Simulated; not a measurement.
In doubt: masses and optical values from hybrid runs of this build are listed as unsure (in some of the runs), which bears on the screening that GW takes from such a start.

Two G0W0 runs on Ta3N5 (Cmcm).

```
Ta N
1.0
     1.94310   -5.10590    0.00000
     1.94310    5.10590    0.00000
     0.00000    0.00000   10.26240
Ta N
6 10
Direct
  0.80290 0.19710 0.25000
  0.19710 0.80290 0.75000
  0.86545 0.13455 0.55906
  0.13455 0.86545 0.05906
  0.13455 0.86545 0.44094
  0.86545 0.13455 0.94094
  0.23678 0.76322 0.25000
  0.76322 0.23678 0.75000
  0.95299 0.04701 0.11949
  0.04701 0.95299 0.61949
  0.04701 0.95299 0.88051
  0.95299 0.04701 0.38051
  0.69138 0.30862 0.07378
  0.30862 0.69138 0.57378
  0.30862 0.69138 0.92622
  0.69138 0.30862 0.42622
```

The cell and positions come from the Crystallography Open Database and are kept as given unless a step says otherwise. Spin-orbit coupling is left out unless a run names it. PAW set soft_2, made with PBE.

The first (start PBE, 4×4×2 mesh, 849 empty bands, screening to 150 eV; 1 × NVIDIA H100 80GB HBM3 (shared by 3 runs) with 3 threads of AMD EPYC 7R13 (Zen 3), shared host) gave, on its mesh: starting gap 1.26 eV, G0W0 gap 1.76 eV, RPA ε∞ (mean) 11.13, 75 s.

Q: The second changes start from PBE to HSE06. What does it give?

It gave: starting gap 2.23 eV, G0W0 gap 2.14 eV, RPA ε∞ (mean) 7.64, 3.2 min. The G0W0 gap moves by +0.37 eV, +0.97 eV from the start and −0.59 eV from the correction. Σc changes by −0.07 eV at the valence top and +0.08 eV at the conduction bottom, and Σx − Vxc between them by −0.74 eV.

Limits: not at the basis limit; no spin-orbit coupling.

[Paths, hosts, dates, memory and timing lines, banners, echoed tables and standing remarks are left out of the program output.]

[Logs are printed without paths, hosts, clocks, repeated set-up lines and the standing remarks that a program may print on its own settings, such as how far it seeks lower states.]

[Runs of the session that timed out or met a known fault of the program may be left out.]

[Cells called generated may have been cut or substituted from an entry of the Crystallography Open Database or the Materials Project.]

[Hosts, paths, dates, database ids (printed as entryN), source tags and the programs' standing remarks are cut or masked in the printed files.]
